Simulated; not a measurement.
# The substitutional impurity Ru_Al in Al2O3 (R-3c) at charge 0, part 2 of 2

Aim: the structure, spin and electronic states of Ru_Al in Al2O3 (R-3c) with charge 0. The model is a cell of 80 host atoms with 1 Al taken out and 1 Ru put in.

Plane-wave PAW DFT, PBEsol; relaxation and single points of a defect supercell.

So far: Set-up; Relaxing the atoms, PBEsol.

### Step 3. Single point on the relaxed structure

Level of this step: plane-wave PAW DFT, PBEsol; single point of a neutral defect supercell on the structure relaxed with PBEsol; PAW set soft_1.

Defect states can disperse in a cell of this size, so the energy is taken again at a 2×2×2 shifted mesh, on the relaxed structure. This run also reports how far each state near the gap is spread, and the spin density at the nuclei.

The sampling is now a 2×2×2 shifted mesh.

The input, q0_M5.point/input.yaml:

```yaml
crystal:
  checkpoint: "../q0_M5.relax.run"
  host: checkpoint
basis:
  ecutwfc: 420
  xc_grid: 2
hamiltonian:
  xc: pbesol
  pseudopotentials: { kind: paw, paw: { folder: soft_1 }, xc_functional: pbe }
kpoints:
  mp_grid: { grid: [2, 2, 2], shift: [0.5, 0.5, 0.5] }
magnetization:
  spin_polarized: true
  initial_magnetization: 5
  spin_locking: { lock_magnetization: hard }
scf:
  occupations: { method: fermi_dirac, width: 0.01 }
  max_iter: 60
output:
  forces: true
  eigenvalues: true
  charged_corrections:
    epsilon: [3.29, 3.29, 3.26]
    static_epsilon: [9.66, 9.66, 11.75]
    defect_position: [0.426023, 0.426023, 0.426023]
  eigenstates: { localisation: true }
  populations: true
  efg: {}
  band_densities: [{ bands: [v1, v1] }, { bands: [c1, c1] }]
  write_density: true
  write_potential: true
  volumetric_format: npy
checkpoint:
  read: "../q0_M5.relax.run"
  write: "../q0_M5.point.run"
  compress: false
  write_wavefunctions: false
  write_every: 100000
```

Run with:

```bash
> dft run input.yaml --threads 4 --pin off --max-ram 15073MiB --backend cpu --events-out ev --progress --plain --runs-dir out
```

Numbers of over 12 decimals in the logs are rounded to 6 here.

Output:

```text
[...]
Warning: the atoms were moved onto the symmetric positions of the space group found under crystal.symmetry.tolerance 1.0e-5 (fractional; [...]
Warning: checkpoint.read: the run can stay near the saved state's solution: 68 site(s) moved relative to the saved geometry (max |Δs| = 5.019e-6 fractional); [...]
crystal.checkpoint: the structure is that of <dir>, a `relax` run, at its step 6: its result, under pbesol at a charge of 0 e; 80 atoms read, 1 with a starting moment; crystal.structure_sha256 for this input is
Ru: output.efg is read without spin–orbit coupling, which moves field gradients at and beside such atoms by some per cent and up to a factor of two; PAW files take it under magnetization.noncollinear and magnetization.spin_orbit
[...]
Crystal: 80 atoms, lattice volume = 684.717 Å³
Basis set: ecut = 420 eV, 13355 PW (Γ), exchange–correlation on 144×144×144 points (8 copies of the dense FFT grid, shifted against one another)
Bands: 281, of which v1, the nominal top of the filled ones, is band 199 counted from 1 (198 counted from 0)
Symmetry: 3 space group operations
[...]
k-points: 2 of 8 (time reversal used)
[...]
Starting moments: Σ|m| = 5 μB on 1 of 80 sites; this step starts from the density that it was given
[...]
iter 1 solved again at ethr=1.89e-7 eV; its pass at ethr=3.10e-3 eV (dr2=7.49e-4 eV) is discarded
[...]
SCF iter   6: F=-49112.952632 eV  HF=-49112.952632 eV  |F-HF|=4.72e-8  |Δ(HF+E_count)|=   1.36e-7  Δρ=2.38e-6 (↑2.06e-6 ↓2.38e-6)  dr2=9.69e-8  dr2_m=9.48e-10  M=5.000 μB ∫|m|=5.034 μB  ethr=2.52e-11  ⟨swp⟩=15.0  Hψ=7337  notcnv=0
SCF 1 converged in 6 iterations: F = -49112.952632 eV  dr2 = 9.69e-8
[...]
SCF converged after 6 iterations
Stability checked in part: among states of this total moment the steps that led to this state did not find it unstable. No probe was made; neither looks for a lower state of another moment (fixed_total_moment; see scf.lower_state_search)
Magnetization: 5.0000 μB (201.0000 up, 196.0000 down)
Absolute magnetization: 5.0352 μB (∫|ρ↑−ρ↓|, with the PAW one-centre terms)
[...]
Per-site moments (μB) at R_I (Å): [(-0.000179143, 0.778359), (2.709004, 0.821073), (9.923808061051879e-5, 0.767358), [... 77 left out ...]
Free energy (F): -49112.952632 eV
[...]
Internal energy: -49112.952632 eV  (E = F + TS)
E sigma→0 (E₀):  -49112.952632 eV
Fermi energy:    10.420303 (↑ 12.304190, ↓ 9.081897) eV
[...]
--- Forces (eV/Å), atoms counted from 1 ---
  atom   1  Al     0.00000000     0.00000000     0.00442355
  atom   2  Ru     0.00000000    -0.00000000    -0.00075100
  [... 15 atoms left out ...]
  atom  18  O     -0.00419675     0.00847899     0.01098019
  [... 1 atom left out ...]
  atom  20  O     -0.01000176    -0.00252160    -0.01319962
  [... 4 atoms left out ...]
  atom  25  O      0.00944139    -0.00060500     0.01098019
  atom  26  O      0.00281712     0.00992258    -0.01319962
  [... 6 atoms left out ...]
  atom  33  Al     0.00222171     0.00163234     0.00585855
  [... 13 atoms left out ...]
  atom  47  O     -0.00524464    -0.00787399     0.01098019
  [... 1 atom left out ...]
  atom  49  O      0.00718465    -0.00740098    -0.01319962
  [... 3 atoms left out ...]
  atom  53  Al    -0.00252450     0.00110788     0.00585855
  [... 27 atoms left out ...]
  max |Σ_I F_I| component: 5.13e-5 eV/Å
--- PAW observables at the nuclei: V_zz in 10²¹ V/m², potentials from the cell's mean, atoms counted from 1 ---
  atom   1  Al V_zz =    +0.447422   η = 0.0000   by run symmetry: allowed
            electrostatic potential = -1231.960774 V   contact ρ = 10081.546338 e/Å³   contact ρ_s (e/Å³): all electrons -0.003351, valence -0.003154
  atom   2  Ru V_zz =   +16.854057   η = 0.0000   by run symmetry: allowed
[...]
atom  18  O  V_zz =    -3.653568   η = 0.5787   by run symmetry: allowed
[...]
atom  20  O  V_zz =    -3.225190   η = 0.5430   by run symmetry: allowed
[...]
atom  25  O  V_zz =    -3.653568   η = 0.5787   by run symmetry: allowed
[...]
atom  26  O  V_zz =    -3.225190   η = 0.5430   by run symmetry: allowed
[...]
atom  33  Al V_zz =    +0.619225   η = 0.5398   by run symmetry: allowed
[...]
atom  47  O  V_zz =    -3.653568   η = 0.5787   by run symmetry: allowed
[...]
atom  49  O  V_zz =    -3.225190   η = 0.5430   by run symmetry: allowed
[...]
atom  53  Al V_zz =    +0.619225   η = 0.5398   by run symmetry: allowed
[...]
--- Band table (eV) ---
[...]
[... further k-points left out ...]
--- Löwdin populations: 80 sites ---
  site symbol       q [e]    m [muB]
     0     Al      1.7812     0.0010
     1     Ru     14.5332     3.6709
  [... 15 atoms left out ...]
    17      O      6.7762     0.1318
  [... 1 atom left out ...]
    19      O      6.7435     0.2399
  [... 4 atoms left out ...]
    24      O      6.7762     0.1318
    25      O      6.7435     0.2399
  [... 6 atoms left out ...]
    32     Al      1.7678     0.0005
  [... 13 atoms left out ...]
    46      O      6.7762     0.1318
  [... 1 atom left out ...]
    48      O      6.7435     0.2399
  [... 3 atoms left out ...]
    52     Al      1.7678     0.0005
  [... 27 atoms left out ...]
  spilling = 0.007803 (of n_electrons = 397.000000)
--- Band densities, each state counted as filled ---
  window                                       electrons  max residual (eV)  cut levels
  bands: [v1, v1]                    1.000000 + 1.000000             2.3e-4           0
  bands: [c1, c1]                    1.000000 + 1.000000             2.7e-4           0
```

Run time: 74 s. Hardware: 4 threads of Arm Neoverse V2, shared host; peak memory 3.7 GiB.

Under PBEsol at a 2×2×2 shifted mesh the largest force component on this structure is 0.02 eV/Å.

States next to the filling edge at the first k-point, on the run's own zero (eigenstates.tsv). The participation number counts the atoms that a state is spread over, of 80; bands count from 0.

```tsv
spin	band	energy (eV)	occupation	participation	largest share on	share
down	190	7.567	1.00	37.5	O16	0.05
down	191	7.577	1.00	44.0	O76	0.04
down	192	7.622	1.00	19.3	O18	0.11
down	193	7.672	1.00	40.6	O6	0.04
down	194	7.810	1.00	36.3	O18	0.06
down	195	7.814	1.00	37.7	O18	0.06
down	196	10.364	0.00	1.9	Ru2	0.72
down	197	10.365	0.00	1.9	Ru2	0.72
down	198	10.634	0.00	2.0	Ru2	0.71
down	199	12.319	0.00	2.5	Ru2	0.62
down	200	12.324	0.00	2.5	Ru2	0.62
up	195	7.749	1.00	45.9	O15	0.03
up	196	8.245	1.00	3.9	Ru2	0.49
up	197	8.246	1.00	3.8	Ru2	0.49
up	198	8.542	1.00	3.7	Ru2	0.50
up	199	10.467	1.00	3.5	Ru2	0.50
up	200	10.477	1.00	3.6	Ru2	0.50
up	201	14.117	0.00	76.0	Ru2	0.03
up	202	15.562	0.00	68.4	Ru2	0.04
up	203	16.370	0.00	27.9	Ru2	0.14
up	204	16.710	0.00	64.5	Al12	0.02
up	205	16.896	0.00	59.1	O16	0.03
```

Under PBEsol at the first k-point of a 2×2×2 shifted mesh, the highest filled state is spin up, spread over 4 of 80 atoms, and the lowest empty one, 0.11 eV below it, is spin down, spread over 2 of 80 atoms.

Löwdin populations of the atoms near the centre, and their excess over far atoms of the same element, which can also hold differences between inequivalent host sites (the log counts sites from 0):

```tsv
atom	distance from the centre (Å)	electrons	excess
Ru2	0.33	14.533	-
O18	2.07	6.776	0.002
O25	2.07	6.776	0.002
O47	2.07	6.776	0.002
O20	2.10	6.744	-0.031
O49	2.10	6.744	-0.031
O26	2.11	6.744	-0.031
Al1	2.59	1.781	0.037
```

The largest moments in the atoms' spheres: Ru2 2.71, O20 0.18, O26 0.18, O49 0.18, O18 0.11, O47 0.11 μB.

Contact couplings A = (2/3) μ0 ge μB gN μN ρs / (2S h), for each element's most abundant magnetic isotope:

```tsv
atom	isotope	distance from the centre (Å)	contact spin density (e/Å³)	A (MHz)
Ru2	101Ru	0.33	-5.87	40.1
O18	17O	2.07	0.761	-13.7
O25	17O	2.07	0.761	-13.7
O47	17O	2.07	0.761	-13.7
O20	17O	2.10	0.678	-12.2
O26	17O	2.11	0.678	-12.2
O49	17O	2.10	0.678	-12.2
Al11	27Al	3.29	0.0822	2.8
Al21	27Al	3.30	0.0822	2.8
Al41	27Al	3.30	0.0822	2.8
```

Spin density in the ac plane at fractional y = 0.426, through the centre, with atoms of Ru and O and Al within 0.45 Å of it.

Values in e/Å³, 13 rows by 16 columns, each cell a mean:
```
0.0 0.0 0.0 0.0 0.0 0.0 0.0 0.0 0.0 0.0 0.0 0.0 0.0 0.0 0.0 0.0
0.0 0.0 0.0 0.0 0.0 0.0 0.0 0.0 0.0 0.0 0.0 0.0 0.0 0.0 0.0 0.0
0.0 0.0 0.0 0.0 0.0 0.0 0.0 0.0 0.0 0.0 0.0 0.0 0.0 0.0 0.0 0.0
0.0 0.0 0.0 0.0 0.1 0.0 0.0 0.0 0.0 0.0 0.0 0.0 0.0 0.0 0.0 0.0
0.0 0.0 0.0 0.0 0.1 0.0 0.0 0.0 0.0 0.0 0.0 0.0 0.0 0.0 0.0 0.0
0.0 0.0 0.0 0.0 0.0 0.1 0.2 0.1 0.0 0.0 0.0 0.0 0.0 0.0 0.0 0.0
0.0 0.0 0.0 0.0 0.0 0.4 1.2 1.0 0.2 0.0 0.0 0.0 0.0 0.0 0.0 0.0
0.0 0.0 0.0 0.0 0.0 0.1 0.8 1.5 0.8 0.1 0.0 0.0 0.0 0.0 0.0 0.0
0.0 0.0 0.0 0.0 0.0 0.0 0.0 0.3 0.4 0.1 0.0 0.0 0.0 0.0 0.0 0.0
0.0 0.0 0.0 0.0 0.0 0.0 0.0 0.0 0.0 0.0 0.0 0.0 0.0 0.0 0.0 0.0
0.0 0.0 0.0 0.0 0.0 0.0 0.0 0.0 0.1 0.0 0.0 0.0 0.0 0.0 0.0 0.0
0.0 0.0 0.0 0.0 0.0 0.0 0.0 0.0 0.0 0.0 0.0 0.0 0.0 0.0 0.0 0.0
0.0 0.0 0.0 0.0 0.0 0.0 0.0 0.0 0.0 0.0 0.0 0.0 0.0 0.0 0.0 0.0
```
Columns run along a (10.3 Å), rows up along c (10.3 Å). Atoms in or near the plane, at fractional coordinates: Ru at (0.44, 0.44), O at (0.03, 0.22), O at (0.28, 0.13), Al at (0.43, 0.93), O at (0.03, 0.72), O at (0.25, 0.65), Al at (0.93, 0.43), O at (0.53, 0.21), O at (0.78, 0.13), Al at (0.93, 0.93), O at (0.53, 0.72), O at (0.78, 0.62).

Electrostatic potential energy in the ac plane at fractional y = 0.426, through the centre, with atoms of Ru and O and Al within 0.45 Å of it. With pseudopotentials it is smooth inside the atoms' cores, unlike the true potential.

Values in eV, 13 rows by 16 columns, each cell a mean:
```
  6  13  13  11   9  -1   8   2   6  13  13  11   9  -2   8   2
 -2  11  12   7   5   6   0   2  -2  11  12   7   5   6   0   2
  5  11  12   7  -3   2   9   3   5  11  12   6  -4   2   8   2
-16   8  12  -3 -10   3   9  -8 -15   8  12   9  -3   2   9  -9
 -3   3   9   5 -19  -4  11  10  -5   2   9   8 -20 -12  11  11
 14  12  10  11   9   2  -1   8  12  12  10  11   6  -4   8  13
 11  14  13  12  11  -8 -26 -22   1  12  13  12   9  -3   0   1
  0  12  13   9   9   6 -19 -26 -21   7  12  10   8   3   4   8
 -1  10  12   5  -1   6   8  -5  -8   6  11   6   0   6   4  -2
 -2  11  13   9   0  -1   8   0   2  11  12   9   0  -1   8  -4
-20   1  11   7 -16  -1  10  -1 -22   1  11   7 -16  -1  10   2
 11   9   9  10  -6 -13  11  14   9   7   9  11  -6 -13  11  13
 13  13  12  11   9   0   0   8  13  13  12  11   9   1   1   8
```
Columns run along a (10.3 Å; values clipped at the 3rd and 97th percentile), rows up along c (10.3 Å). Atoms in or near the plane, at fractional coordinates: Ru at (0.44, 0.44), O at (0.03, 0.22), O at (0.28, 0.13), Al at (0.43, 0.93), O at (0.03, 0.72), O at (0.25, 0.65), Al at (0.93, 0.43), O at (0.53, 0.21), O at (0.78, 0.13), Al at (0.93, 0.93), O at (0.53, 0.72), O at (0.78, 0.62).

Valence density in the ac plane at fractional y = 0.426, through the centre, with atoms of Ru and O and Al within 0.45 Å of it. It is the smooth field of the valence electrons, not physical close to the nuclei.

Ten steps, logarithmic in the rise over the least value, from '0' (0 e/Å³) to '9' (11 e/Å³), each cell a mean:
```
11001233221001111001232210001
11111234331000111111344321000
11111134432100011111234432100
11111112332221111111123322221
31101122222233321000112222233
53111344311245542101222212356
76422466532236775211345421247
77531367753124676421357642135
45431246764212455421257864212
12221113454311123321125665210
00011101234542101111112344310
00001111136786310001111122211
11001232226899741011232210001
11111234324799963111344321000
11111234432478874211234322100
11111123322235653111123322221
31100111222223332100112222233
53200122211235542101222212346
76411245432236775211345421246
77531246763224776421357642135
45532136775312466421257764212
12221113565310123321125664210
00011111344320001111112344210
00001111122211000001111122211
```
Columns run along a (10.3 Å), rows up along c (10.3 Å). Atoms in or near the plane, at fractional coordinates: Ru at (0.44, 0.44), O at (0.03, 0.22), O at (0.28, 0.13), Al at (0.43, 0.93), O at (0.03, 0.72), O at (0.25, 0.65), Al at (0.93, 0.43), O at (0.53, 0.21), O at (0.78, 0.13), Al at (0.93, 0.93), O at (0.53, 0.72), O at (0.78, 0.62).

From the caveats of place-levels on the PBEsol run of this state at a 2×2×2 shifted mesh, each cut to its opening words:

- charge 0 (5 μB): its alignment with the host at atomic sites is doubtful: the mean over the far sites moves by -0.0654 eV from their farther parts to their nearer, more than [...]
- charge 0 (5 μB): its displacements don't fall off away from the defect: farther atoms stand 0.013 Å off the host's places
- charge 0 (5 μB): its moments are held at its close (magnetization.spin_locking), by a field of 0.057 eV a Bohr magneton, and its energy and levels are of the state that this [...]

### Step 4. Summary of results

```yaml
charge: 0
total_moment: 5.00 μB, locked in the input
energy_over_the_lowest_state_of_this_charge_uncorrected: 3.09 eV
energy_gained_in_the_first_finished_relaxation_of_this_state_as_set_up: 5.05 eV, from the randomly displaced start
largest_displacement_from_the_ideal_sites: 0.33 Å
neighbours_of_ru2: O 1.99, O 1.99, O 1.99, O 2.30, O 2.30, O 2.30 Å
move_of_ru2_off_its_site: 0.33 Å
highest_filled_state_at_the_first_k_point: spin up, spread over 4 of 80 atoms
lowest_empty_state_at_the_first_k_point: 0.11 eV below it, spin down, spread over 2 of 80 atoms
largest_moment_in_an_atom_s_sphere: 2.71 μB on Ru2
largest_contact_hyperfine_coupling: 40 MHz (101Ru, Ru2)
```

**Reading.** At charge 0 the cell relaxes by 5.05 eV from its start (a figure that depends in part on that start) in its first finished relaxation; after the last one (PBEsol) atoms stand up to 0.33 Å from the ideal sites; at the first k-point the highest filled state is spread over 4 of 80 atoms and the lowest empty one lies 0.11 eV below it. place-levels (PBEsol) holds charge 0 at 1 μB (lowest), 3 μB (1.96 eV over the lowest) and 5 μB (3.09 eV over the lowest), and puts (+1/0) at 1.93 eV and (0/−1) at 3.36 eV above the valence top, with a gap of 6.04 eV. Another run of this charge, with another spin or start, lies 3.09 eV lower under PBEsol at a 2×2×2 shifted mesh, so this is not the ground state. The energy fell by 5.045 eV from the randomly displaced start; against the sites as typed, Ru2 ends farthest off, by 0.33 Å, once the mean shift is taken out. Keep in mind: PBEsol makes the gap too small and tends to spread out bound carriers; spin–orbit coupling, which can matter with heavy atoms, is left out.

[Logs are printed without paths, hosts, clocks, repeated set-up lines and the standing remarks that a program may print on its own settings, such as how far it seeks lower states.]

[Hosts, paths, dates, database ids (printed as entryN), source tags and the programs' standing remarks are cut or masked in the printed files.]

[A defect's name tells the site on which it was built; relaxed atoms can leave that site.]

[For some hosts the program warned that the k-mesh of the response run may be too coarse for force constants and the static dielectric constant; such warnings are not shown here.]
